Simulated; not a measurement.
# BP (F-43m): H_P, q = −1, part 2 of 3

One charge state (−1) of a hydrogen on a lattice site in BP (F-43m), run in a cell of 54 host atoms with 1 P taken out and 1 H put in.

Plane-wave PAW DFT, r2SCAN and PBEsol; relaxation and single points of a defect supercell at fixed charge in a uniform background.

So far. Step 2 (Geometry, r2SCAN): Among the atoms that came to bonding distance: B35–H10 1.19 Å (from 1.96).

## 3. Levels and charges at this geometry

Level of this step: plane-wave PAW DFT, r2SCAN; single point of a charged defect supercell on the structure relaxed with r2SCAN; PAW set soft_1.

This run also reports how far each state near the gap is spread, and the spin density at the nuclei.

Contents of qm1_M1.point/input.yaml:

```yaml
crystal:
  checkpoint: "../qm1_M1.relax.run"
  host: checkpoint
total_charge: -1
basis:
  ecutwfc: 500
  xc_grid: 2
hamiltonian:
  xc: r2scan
  pseudopotentials: { kind: paw, paw: { folder: soft_1 } }
kpoints:
  mp_grid: { grid: [2, 2, 2], shift: [0.5, 0.5, 0.5] }
magnetization:
  spin_polarized: true
  initial_magnetization: 1
  spin_locking: { lock_magnetization: hard }
scf:
  occupations: { method: fixed }
  max_iter: 80
output:
  forces: true
  eigenvalues: true
  charged_corrections:
    epsilon: 9.31
    static_epsilon: 9.42
    defect_position: [0.25, 0.583333, 0.583333]
  eigenstates: { localisation: true }
  populations: true
  efg: {}
checkpoint:
  read: "../qm1_M1.relax.run"
  write: "../qm1_M1.point.run"
  compress: false
  write_wavefunctions: false
  write_every: 100000
```

Run with:

```
$ dft run input.yaml --threads 4 --pin off --max-ram 7536MiB --backend cpu --events-out ev --progress --plain --runs-dir out
```

Numbers of over 12 decimals in the logs are rounded to 6 here.

Output:

```text
[...]
crystal.checkpoint: the structure is that of <dir>, a `relax` run, at its step 11: its result, under r2scan at a charge of -1 e; 54 atoms read, 0 with a starting moment; crystal.structure_sha256 for this input is
[...]
Crystal: 54 atoms, lattice volume = 630.129 Å³
Basis set: ecut = 500 eV, 16049 PW (Γ), exchange–correlation on 144×144×144 points (8 copies of the dense FFT grid, shifted against one another)
Bands: 161, of which v1, the nominal top of the filled ones, is band 107 counted from 1 (106 counted from 0)
Symmetry: 1 space group operations
[...]
k-points: 4 of 8 (time reversal used)
[...]
Stability of the state it starts from, as read at its close in the collinear treatment: not read, because the mixer in use, unlike msr1, does not test its closes by its own steps (another_mixer); its run was given moments
Starting moments: Σ|m| = 1 μB on 54 of 54 sites; this step starts from the density that it was given
[...]
SCF iter   1: F=—  HF=-23992.792118 eV  |F-HF|=—  |Δ(HF+E_count)|=         —  Δρ=7.46e-7 (↑7.46e-7 ↓7.43e-7)  dr2=1.10e-8  dr2_τ=5.39e-11  dr2_m=1.04e-12  M=1.000 μB ∫|m|=2.724 μB  β_m=1.20  ethr=1.65e-11  ⟨swp⟩=3.0  Hψ=3035  notcnv=0
[...]
SCF iter   2: F=-23992.792118 eV  HF=-23992.792118 eV  |F-HF|=3.79e-9  |Δ(HF+E_count)|=   2.71e-9  Δρ=5.72e-7 (↑5.72e-7 ↓5.71e-7)  dr2=6.59e-9  dr2_τ=3.16e-11  dr2_m=3.33e-13  M=1.000 μB ∫|m|=2.724 μB  ethr=5.19e-12  ⟨swp⟩=2.0  Hψ=1998  notcnv=0
SCF 1 converged in 2 iterations: F = -23992.792118 eV  dr2 = 6.59e-9
[...]
this state was not tested for a lower state beside it, because the mixer in use, unlike msr1, does not test its closes by its own steps (another_mixer; see scf.mixing.algorithm and scf.lower_state_search)
SCF converged after 2 iterations
Magnetization: 1.0000 μB (107.0000 up, 106.0000 down)
Absolute magnetization: 2.7330 μB (∫|ρ↑−ρ↓|, with the PAW one-centre terms)
[...]
Per-site moments (μB) at R_I (Å): [(0.00300251, 0.810650), (1.3113244496932374e-5, 0.811109), (0.000589043, 0.808770), [... 51 left out ...]
Free energy (F): -23992.792118 eV
[...]
Internal energy: -23992.792118 eV  (E = F + TS)
E sigma→0 (E₀):  -23992.792118 eV
Fermi energy:    10.034877 (↑ 10.034877, ↓ 9.245665) eV
[...]
--- Forces (eV/Å), atoms counted from 1 ---
  atom   1  B      0.00002293    -0.00049414     0.00063200
  atom   2  P     -0.00030705     0.00052051    -0.00063150
  [... 3 atoms left out ...]
  atom   6  P      0.00080066     0.00002175    -0.00111086
  [... 3 atoms left out ...]
  atom  10  H      0.00044753     0.00099744     0.00087226
  [... 3 atoms left out ...]
  atom  14  P     -0.00057492     0.00056308     0.00126688
  [... 2 atoms left out ...]
  atom  17  B     -0.00281988     0.00179078     0.00111246
  [... 4 atoms left out ...]
  atom  22  P     -0.00254421     0.00305384     0.00238117
  [... 3 atoms left out ...]
  atom  26  P      0.00036468    -0.00014082     0.00114271
  [... 2 atoms left out ...]
  atom  29  B      0.00182877    -0.00255551     0.00028271
  [... 3 atoms left out ...]
  atom  33  B      0.00006166    -0.00022609    -0.00092634
  [... 1 atom left out ...]
  atom  35  B      0.00130786     0.00036635    -0.00108729
  [... 12 atoms left out ...]
  atom  48  P      0.00015682     0.00118210    -0.00118108
  [... 6 atoms left out ...]
  max |Σ_I F_I| component: 6.50e-3 eV/Å
--- PAW observables at the nuclei: V_zz in 10²¹ V/m², potentials from the cell's mean, atoms counted from 1 ---
  [... 10 lines on atoms farther from the defect left out ...]
  atom   6  P  V_zz =    -1.313191   η = 0.2358   by run symmetry: allowed
            electrostatic potential = -1494.792723 V   contact ρ = 16083.881019 e/Å³   contact ρ_s (e/Å³): all electrons -0.352467, valence -0.320449
  [... 6 lines on atoms farther from the defect left out ...]
  atom  10  H  V_zz =    +1.906152   η = 0.0153   by run symmetry: allowed
[...]
atom  14  P  V_zz =    -1.188542   η = 0.3157   by run symmetry: allowed
[...]
atom  17  B  V_zz =    +0.368029   η = 0.0938   by run symmetry: allowed
[...]
atom  22  P  V_zz =    -1.437197   η = 0.2378   by run symmetry: allowed
[...]
atom  26  P  V_zz =    -1.188807   η = 0.3151   by run symmetry: allowed
[...]
atom  29  B  V_zz =    +0.368050   η = 0.0944   by run symmetry: allowed
[...]
atom  33  B  V_zz =    +0.651665   η = 0.1320   by run symmetry: allowed
[...]
atom  35  B  V_zz =    -1.220285   η = 0.0007   by run symmetry: allowed
[...]
atom  48  P  V_zz =    -1.313701   η = 0.2353   by run symmetry: allowed
[...]
--- Charged-cell corrections in eV (Makov–Payne, q = -1.000 e, ε = 9.310 of the electrons, 9.420 with the ions) ---
[...]
E_corr1          = +0.260537  (monopole, q²α_M/2εL)
  F Makov-Payne    = n/a  (the rows are of the electrons' constant alone; dft place-levels tells what screens the charge)
[...]
--- Band table (eV; the first three rows and the last of 8) ---
[...]
[... further k-points left out ...]
--- Löwdin populations: 54 sites ---
  site symbol       q [e]    m [muB]
     0      B      3.6449     0.0061
     1      P      4.3173     0.0001
  [... 3 atoms left out ...]
     5      P      4.2917    -0.0425
  [... 3 atoms left out ...]
     9      H      0.9095    -0.0030
  [... 3 atoms left out ...]
    13      P      4.2933     0.0399
  [... 2 atoms left out ...]
    16      B      3.6277     0.7273
  [... 4 atoms left out ...]
    21      P      4.2865    -0.0260
  [... 3 atoms left out ...]
    25      P      4.2932     0.0399
  [... 2 atoms left out ...]
    28      B      3.6277     0.7272
  [... 3 atoms left out ...]
    32      B      3.6107    -0.6451
  [... 1 atom left out ...]
    34      B      3.6791     0.0218
  [... 12 atoms left out ...]
    47      P      4.2917    -0.0426
  [... 6 atoms left out ...]
  spilling = 0.008719 (of n_electrons = 213.000000)
```

It took 58 s on 4 threads of Arm Neoverse V1, shared host; peak memory 2.9 GiB; 3.8 min of CPU time.

From eigenstates.tsv, first k-point; energies on the run's zero. The participation number counts the atoms that a state is spread over, of 54; bands count from 0.

```
spin  band  energy (eV)  occupation  participation  largest share on  share
down   100        7.589        1.00           45.8               B11   0.03
down   101        7.611        1.00           46.5               B35   0.03
down   102        7.681        1.00           48.6                B9   0.03
down   103        8.367        1.00           44.3               B33   0.06
down   104        8.437        1.00           48.1                B9   0.03
down   105        9.085        1.00           10.0               B33   0.28
down   106       10.671        0.00           46.5               B17   0.05
down   107       10.730        0.00           51.4               P34   0.03
down   108       10.804        0.00           51.3               P18   0.03
down   109       10.966        0.00           41.0               B33   0.06
down   110       11.059        0.00           46.6               P20   0.03
  up   101        7.575        1.00           47.5               P36   0.03
  up   102        7.636        1.00           48.4                B3   0.03
  up   103        8.348        1.00           45.5                B9   0.03
  up   104        8.380        1.00           47.3               B17   0.03
  up   105        8.765        1.00           15.2               B17   0.15
  up   106       10.035        1.00            8.3               B17   0.23
  up   107       10.708        0.00           50.5               B33   0.04
  up   108       10.779        0.00           50.7               P34   0.03
  up   109       10.791        0.00           51.3               P18   0.03
  up   110       11.030        0.00           46.8               B33   0.05
  up   111       11.083        0.00           44.4               P24   0.03
```

Under r2SCAN at the first k-point of a 2×2×2 shifted mesh, the highest filled state is spin up, spread over 8 of 54 atoms, and the lowest empty one, 0.64 eV above it, is spin down, spread over 47 of 54 atoms.

Valence electrons by atom (Löwdin), nearest atoms first, with the excess over far atoms of the same element, which can also hold differences between inequivalent host sites (the log counts sites from 0):

```
atom  distance from the centre (Å)  electrons  excess
 H10                          0.82      0.909       -
 B35                          2.01      3.679   0.037
 B33                          2.10      3.611  -0.031
 B29                          2.13      3.628  -0.014
 B17                          2.14      3.628  -0.014
 P26                          3.17      4.293  -0.024
 P14                          3.17      4.293  -0.024
  P6                          3.18      4.292  -0.026
```

The largest moments in the atoms' spheres: B29 0.27, B17 0.27, B33 -0.23, B41 0.04, B53 0.02, B23 0.02 μB.

## 4. Single point, PBEsol

PBEsol on the same structure is run to see how far the result rests on the functional, though not on the errors that semilocal functionals share. This run also reports how far each state near the gap is spread, and the spin density at the nuclei.

Contents of qm1_M1.pbesol/input.yaml:

```yaml
crystal:
  checkpoint: "../qm1_M1.relax.run"
  host: checkpoint
total_charge: -1
basis:
  ecutwfc: 420
  xc_grid: 2
hamiltonian:
  xc: pbesol
  pseudopotentials: { kind: paw, paw: { folder: soft_1 }, xc_functional: pbe }
kpoints:
  mp_grid: { grid: [2, 2, 2], shift: [0.5, 0.5, 0.5] }
magnetization:
  spin_polarized: true
  initial_magnetization: 1
  spin_locking: { lock_magnetization: hard }
scf:
  occupations: { method: fermi_dirac, width: 0.01 }
  max_iter: 80
output:
  forces: true
  eigenvalues: true
  charged_corrections:
    epsilon: 9.31
    static_epsilon: 9.42
    defect_position: [0.25, 0.583333, 0.583333]
  eigenstates: { localisation: true }
  populations: true
  efg: {}
checkpoint:
  write: "../qm1_M1.pbesol.run"
  compress: false
  write_wavefunctions: false
  write_every: 100000
```

Output:

```text
[...]
Crystal: 54 atoms, lattice volume = 630.129 Å³
Basis set: ecut = 420 eV, 12339 PW (Γ), exchange–correlation on 144×144×144 points (8 copies of the dense FFT grid, shifted against one another)
Bands: 161, of which v1, the nominal top of the filled ones, is band 107 counted from 1 (106 counted from 0)
Symmetry: 1 space group operations
[...]
k-points: 4 of 8 (time reversal used)
[...]
Starting moments: Σ|m| = 1 μB on 54 of 54 sites
[...]
SCF iter   1: F=—  HF=-23405.881512 eV  |F-HF|=—  |Δ(HF+E_count)|=         —  Δρ=4.41e-2 (↑4.41e-2 ↓4.39e-2)  dr2=5.32e1  dr2_m=4.69e-2  M=1.000 μB ∫|m|=1.004 μB  β_m=0.30  ethr=3.10e-3  ⟨swp⟩=7.9  Hψ=6593  notcnv=0  defer=119
[...]
E_corr1          = +0.260537  (monopole, q²α_M/2εL)
[...]
--- Band table (eV; the first three rows and the last of 8) ---
[...]
[... further k-points left out ...]
--- Löwdin populations: 54 sites ---
  site symbol       q [e]    m [muB]
     0      B      3.6422     0.0051
     1      P      4.3247    -0.0003
[...]
5      P      4.2985    -0.0087
[...]
9      H      0.8929     0.0031
[...]
13      P      4.2986     0.0038
[...]
16      B      3.6162     0.3334
[...]
21      P      4.2921    -0.0047
[...]
25      P      4.2986     0.0038
  [... 2 atoms left out ...]
    28      B      3.6163     0.3333
  [... 3 atoms left out ...]
    32      B      3.6167     0.0682
  [... 1 atom left out ...]
    34      B      3.6964     0.0095
  [... 12 atoms left out ...]
    47      P      4.2985    -0.0087
  [... 6 atoms left out ...]
  spilling = 0.008150 (of n_electrons = 213.000000)
[key lines of the parts left out:]
SCF converged after 14 iterations
Magnetization: 1.0000 μB (107.0000 up, 106.0000 down)
Free energy (F): -23387.863038 eV
Fermi energy:    10.028532 (↑ 10.221064, ↓ 9.676380) eV
```

The job ended after 91 s (4 threads; peak memory 2.4 GiB; 5.9 min of CPU time).

Reading the cycles: dr2 is the Hartree energy of the density residual (eV), the measure of convergence; HF is the Harris–Foulkes estimate of the energy, which meets the free energy F at convergence.

Under PBEsol at a 2×2×2 shifted mesh the largest force component on this structure is 0.20 eV/Å, so it isn't at rest in these settings.

The largest moments in the atoms' spheres: B17 0.13, B29 0.13, B33 0.03, B41 0.02, B49 0.01, B19 0.01 μB.

Isotropic hyperfine couplings from the contact spin densities (Fermi contact term with core polarisation, no dipolar part), the largest:

```
atom  isotope  distance from the centre (Å)  contact spin density (e/Å³)  A (MHz)
 B29      11B                          2.13                        0.357     75.9
 B17      11B                          2.14                        0.357     75.8
 B33      11B                          2.10                        0.163     34.5
 B41      11B                          4.94                        0.160     34.0
 B19      11B                          4.93                        0.155     32.9
```

[end of part 2 of 3]

[Logs are printed without paths, hosts, clocks, repeated set-up lines and the standing remarks that a program may print on its own settings, such as how far it seeks lower states.]

[Hosts, paths, dates, database ids (printed as entryN), source tags and the programs' standing remarks are cut or masked in the printed files.]

[A defect's name tells the site on which it was built; relaxed atoms can leave that site.]

[For some hosts the program warned that the k-mesh of the response run may be too coarse for force constants and the static dielectric constant; such warnings are not shown here.]
